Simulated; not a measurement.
# The complex V_F-Pt_Mg in MgF2 (P4_2/mnm) at charge +1, part 2 of 2

Aim: the structure, spin and electronic states of V_F-Pt_Mg in MgF2 (P4_2/mnm) with charge +1. The model is a cell of 72 host atoms with 1 site emptied and Pt put on another atom's site.

Plane-wave PAW DFT, PBEsol; relaxation and single points of a defect supercell at fixed charge in a uniform background.

So far: The structure; Relaxation, PBEsol.

## Step 3: Levels and charges at this geometry

Level of this step: plane-wave PAW DFT, PBEsol; single point of a charged defect supercell on the structure relaxed with PBEsol; PAW set soft_1.

Defect states can disperse in a cell of this size, so the energy is taken again at a 2×2×2 shifted mesh, on the relaxed structure. This run also reports how far each state near the gap is spread, and the spin density at the nuclei.

The sampling is now a 2×2×2 shifted mesh.

qp1_M2.point/input.yaml reads:

```yaml
crystal:
  checkpoint: "../qp1_M2.relax.run"
  host: checkpoint
total_charge: 1
basis:
  ecutwfc: 420
  xc_grid: 2
hamiltonian:
  xc: pbesol
  pseudopotentials: { kind: paw, paw: { folder: soft_1 }, xc_functional: pbe }
kpoints:
  mp_grid: { grid: [2, 2, 2], shift: [0.5, 0.5, 0.5] }
magnetization:
  spin_polarized: true
  initial_magnetization: 2
  spin_locking: { lock_magnetization: hard }
scf:
  occupations: { method: fermi_dirac, width: 0.01 }
  max_iter: 80
output:
  forces: true
  eigenvalues: true
  charged_corrections:
    epsilon: [2.03, 2.03, 2.06]
    static_epsilon: [5.73, 5.73, 4.84]
    defect_position: [0.325866, 0.674134, 0.5]
  eigenstates: { localisation: true }
  populations: true
  efg: {}
checkpoint:
  read: "../qp1_M2.relax.run"
  write: "../qp1_M2.point.run"
  compress: false
  write_wavefunctions: false
  write_every: 100000
```

On the command line:

```console
> dft run input.yaml --threads 4 --pin off --max-ram 15073MiB --backend cpu --events-out ev --progress --plain --runs-dir out
```

Numbers of over 12 decimals in the logs are rounded to 6 here.

The log of the run:

```text
[...]
crystal.checkpoint: the structure is that of <dir>, a `relax` run, at its step 7: its result, under pbesol at a charge of 1 e; 71 atoms read, 0 with a starting moment; crystal.structure_sha256 for this input is
Pt: output.efg is read without spin–orbit coupling, which moves field gradients at and beside such atoms by some per cent and up to a factor of two; PAW files take it under magnetization.noncollinear and magnetization.spin_orbit
[...]
Crystal: 71 atoms, lattice volume = 791.292 Å³
Basis set: ecut = 420 eV, 15483 PW (Γ), exchange–correlation on 128×128×128 points (8 copies of the dense FFT grid, shifted against one another)
Bands: 360, of which v1, the nominal top of the filled ones, is band 288 counted from 1 (287 counted from 0)
Symmetry: 1 space group operations
[...]
k-points: 4 of 8 (time reversal used)
[...]
Starting moments: Σ|m| = 2 μB on 71 of 71 sites; this step starts from the density that it was given
[...]
SCF iter   4: F=-94098.462284 eV  HF=-94098.462284 eV  |F-HF|=5.24e-10  |Δ(HF+E_count)|=   2.43e-8  Δρ=6.10e-7 (↑6.10e-7 ↓5.12e-7)  dr2=7.05e-9  dr2_m=8.19e-10  M=2.000 μB ∫|m|=2.059 μB  ethr=1.29e-11  ⟨swp⟩=3.0  Hψ=7036  notcnv=0
SCF 1 converged in 4 iterations: F = -94098.462284 eV  dr2 = 7.05e-9
[...]
SCF converged after 4 iterations
Magnetization: 2.0000 μB (289.0000 up, 287.0000 down)
Absolute magnetization: 2.0592 μB (∫|ρ↑−ρ↓|, with the PAW one-centre terms)
[...]
Per-site moments (μB) at R_I (Å): [(1.964693991523836e-5, 0.817658), (-2.9460249978882544e-6, 0.820112), (3.545682070775869e-5, 0.818819), [... 68 left out ...]
Free energy (F): -94098.462284 eV
[...]
Internal energy: -94098.462284 eV  (E = F + TS)
E sigma→0 (E₀):  -94098.462284 eV
Fermi energy:    5.438983 (↑ 6.673693, ↓ 4.797365) eV
[...]
--- Forces (eV/Å), atoms counted from 1 ---
  atom   1  Mg     0.00060351    -0.00078688     0.00078367
  atom   2  Mg    -0.00015844     0.00023524     0.00016790
  [... 19 atoms left out ...]
  atom  22  F      0.00094675    -0.00065493     0.00112057
  [... 2 atoms left out ...]
  atom  25  Pt    -0.00067524     0.00121275     0.00147278
  [... 1 atom left out ...]
  atom  27  F      0.00160018     0.00063668    -0.00121916
  atom  28  F     -0.00267366    -0.00218967    -0.00335192
  atom  29  F      0.00396913    -0.00451426     0.00029606
  [... 2 atoms left out ...]
  atom  32  F      0.00214165     0.00241045     0.00494353
  atom  33  F      0.00043102    -0.00117604    -0.00119668
  atom  34  F     -0.00060990    -0.00137313     0.00150774
  [... 26 atoms left out ...]
  atom  61  Mg    -0.00029752    -0.00022631    -0.00049898
  [... 5 atoms left out ...]
  atom  67  Mg    -0.00003057     0.00082869    -0.00050069
  [... 4 atoms left out ...]
  max |Σ_I F_I| component: 1.99e-5 eV/Å
--- PAW observables at the nuclei: V_zz in 10²¹ V/m², potentials from the cell's mean, atoms counted from 1 ---
  [... 42 lines on atoms farther from the defect left out ...]
  atom  22  F  V_zz =    -5.663304   η = 0.3546   by run symmetry: allowed
            electrostatic potential = -735.734465 V   contact ρ = 3114.731788 e/Å³   contact ρ_s (e/Å³): all electrons +0.003481, valence +0.005632
  [... 4 lines on atoms farther from the defect left out ...]
  atom  25  Pt V_zz =   +29.584095   η = 0.3376   by run symmetry: allowed
[...]
atom  27  F  V_zz =    +9.898348   η = 0.8196   by run symmetry: allowed
[...]
atom  28  F  V_zz =    +9.944305   η = 0.8153   by run symmetry: allowed
[...]
atom  29  F  V_zz =   +11.917944   η = 0.5936   by run symmetry: allowed
[...]
atom  32  F  V_zz =    +9.945160   η = 0.8153   by run symmetry: allowed
[...]
atom  33  F  V_zz =    -5.662924   η = 0.3551   by run symmetry: allowed
[...]
atom  34  F  V_zz =    +9.895722   η = 0.8198   by run symmetry: allowed
[...]
atom  61  Mg V_zz =    +1.892818   η = 0.0133   by run symmetry: allowed
[...]
atom  67  Mg V_zz =    +1.892159   η = 0.0133   by run symmetry: allowed
[...]
F Makov-Payne    = n/a  (the rows are of the electrons' constant alone; dft place-levels tells what screens the charge)
[...]
--- Band table (eV; the first three rows and the last of 8) ---
[...]
[... further k-points left out ...]
--- Löwdin populations: 71 sites ---
  site symbol       q [e]    m [muB]
     0     Mg      8.3425     0.0000
     1     Mg      8.3419    -0.0000
  [... 19 atoms left out ...]
    21      F      7.7724     0.0009
  [... 2 atoms left out ...]
    24     Pt     16.9015     1.4699
  [... 1 atom left out ...]
    26      F      7.6579     0.0765
    27      F      7.6574     0.0761
    28      F      7.6502     0.1550
  [... 2 atoms left out ...]
    31      F      7.6574     0.0761
    32      F      7.7724     0.0009
    33      F      7.6579     0.0765
  [... 26 atoms left out ...]
    60     Mg      8.3371     0.0059
  [... 5 atoms left out ...]
    66     Mg      8.3371     0.0059
  [... 4 atoms left out ...]
  spilling = 0.004253 (of n_electrons = 576.000000)
```

Elapsed: 2.5 min, on 4 threads of Arm Neoverse V2, shared host; peak memory 5.4 GiB.

Under PBEsol at a 2×2×2 shifted mesh the largest force component on this structure is 0.00 eV/Å.

States next to the filling edge at the first k-point, on the run's own zero (eigenstates.tsv). The participation number counts the atoms that a state is spread over, of 71; bands count from 0.

```tsv
spin	band	energy (eV)	occupation	participation	largest share on	share
down	281	2.151	1.00	13.6	F38	0.15
down	282	2.187	1.00	17.5	F5	0.13
down	283	2.357	1.00	33.3	F5	0.05
down	284	4.135	1.00	1.8	Pt25	0.75
down	285	4.143	1.00	1.6	Pt25	0.79
down	286	4.221	1.00	1.6	Pt25	0.78
down	287	5.372	0.00	1.8	Pt25	0.72
down	288	6.707	0.00	2.1	Pt25	0.67
down	289	8.387	0.00	7.4	Pt25	0.32
down	290	10.234	0.00	63.3	Pt25	0.04
down	291	10.546	0.00	26.5	Pt25	0.09
up	283	2.353	1.00	33.1	F5	0.05
up	284	3.592	1.00	1.9	Pt25	0.71
up	285	3.650	1.00	1.8	Pt25	0.74
up	286	3.686	1.00	1.6	Pt25	0.78
up	287	3.880	1.00	2.1	Pt25	0.67
up	288	5.505	1.00	2.4	Pt25	0.62
up	289	7.843	0.00	6.2	Pt25	0.36
up	290	10.174	0.00	65.8	Pt25	0.03
up	291	10.411	0.00	21.9	Pt25	0.12
up	292	11.064	0.00	55.7	F22	0.03
up	293	11.652	0.00	51.2	F39	0.03
```

Under PBEsol at the first k-point of a 2×2×2 shifted mesh, the highest filled state is spin up, spread over 2 of 71 atoms, and the lowest empty one, 0.13 eV below it, is spin down, spread over 2 of 71 atoms.

Löwdin populations of the atoms near the centre, and their excess over far atoms of the same element, which can also hold differences between inequivalent host sites (the log counts sites from 0):

```tsv
atom	distance from the centre (Å)	electrons	excess
Pt25	0.93	16.901	-
F32	2.33	7.657	-0.117
F34	2.33	7.658	-0.117
F28	2.33	7.657	-0.117
F27	2.34	7.658	-0.117
Mg67	2.96	8.337	-0.005
Mg61	2.96	8.337	-0.005
F29	3.05	7.650	-0.124
```

The largest moments in the atoms' spheres: Pt25 1.11, F29 0.13, F27 0.07, F34 0.07, F32 0.07, F28 0.07 μB.

Contact couplings A = (2/3) μ0 ge μB gN μN ρs / (2S h), for each element's most abundant magnetic isotope:

```tsv
atom	isotope	distance from the centre (Å)	contact spin density (e/Å³)	A (MHz)
Pt25	195Pt	0.93	6.49	469.0
F29	19F	3.05	0.983	306.3
F27	19F	2.34	0.644	200.8
F34	19F	2.33	0.644	200.8
F32	19F	2.33	0.638	199.0
F28	19F	2.33	0.638	198.9
F45	19F	5.58	0.0349	10.9
F47	19F	3.44	0.0101	3.1
F64	19F	3.32	0.00878	2.7
F9	19F	3.32	0.00878	2.7
```

From the caveats of place-levels on the PBEsol run of this state at a 2×2×2 shifted mesh, each cut to its opening words:

- charge +1 (2 μB): the far atoms show a dipole or second moment of the defect's charge, for which the correction takes or leaves out 0.059 eV: further moments aren't read, and [...]
- charge +1 (2 μB): its displacements don't fall off away from the defect: farther atoms stand 0.035 Å off the host's places
- charge +1 (2 μB): its moments are held at its close (magnetization.spin_locking), by a field of 0.067 eV a Bohr magneton, and its energy and levels are of the state that this [...]
- charge +1 (2 μB): flagged: stability check not made

## Step 4: Results

```
charge                                                                 : +1
total moment                                                           : 2.00 μB, locked in the input
energy over the lowest state of this charge, uncorrected               : 1.11 eV
energy gained in the first finished relaxation of this state as set up : 2.08 eV, from the randomly displaced start
largest displacement from the ideal sites                              : 0.22 Å
atoms nearest to the centre                                            : Pt 0.93, F 2.33, F 2.33, F 2.33, F 2.34, Mg 2.96, Mg 2.96 Å
correction by place-levels, image charge and alignment (PBEsol)        : 0.54 eV
highest filled state at the first k-point                              : spin up, spread over 2 of 71 atoms
lowest empty state at the first k-point                                : 0.13 eV below it, spin down, spread over 2 of 71 atoms
largest moment in an atom's sphere                                     : 1.11 μB on Pt25
largest contact hyperfine coupling                                     : 469 MHz (195Pt, Pt25)
```

In words: At charge +1 the cell relaxes by 2.08 eV from its start (a figure that depends in part on that start) in its first finished relaxation; after the last one (PBEsol) atoms stand up to 0.22 Å from the ideal sites; at the first k-point the highest filled state is spread over 2 of 71 atoms and the lowest empty one lies 0.13 eV below it. place-levels (PBEsol) holds charge +1 at 0 μB (lowest) and 2 μB (1.10 eV over the lowest), and puts (+2/+1) at 0.93 eV and (+1/0) at 3.64 eV above the valence top, with a gap of 6.89 eV. Another run of this charge, with another spin or start, lies 1.11 eV lower under PBEsol at a 2×2×2 shifted mesh, so this is not the ground state. The energy fell by 2.081 eV from the randomly displaced start; against the sites as typed, Mg67 ends farthest off, by 0.22 Å, once the mean shift is taken out. Limits: PBEsol makes the gap too small and tends to spread out bound carriers; spin–orbit coupling, which can matter with heavy atoms, is left out.

[Logs are printed without paths, hosts, clocks, repeated set-up lines and the standing remarks that a program may print on its own settings, such as how far it seeks lower states.]

[Hosts, paths, dates, database ids (printed as entryN), source tags and the programs' standing remarks are cut or masked in the printed files.]

[A defect's name tells the site on which it was built; relaxed atoms can leave that site.]

[For some hosts the program warned that the k-mesh of the response run may be too coarse for force constants and the static dielectric constant; such warnings are not shown here.]
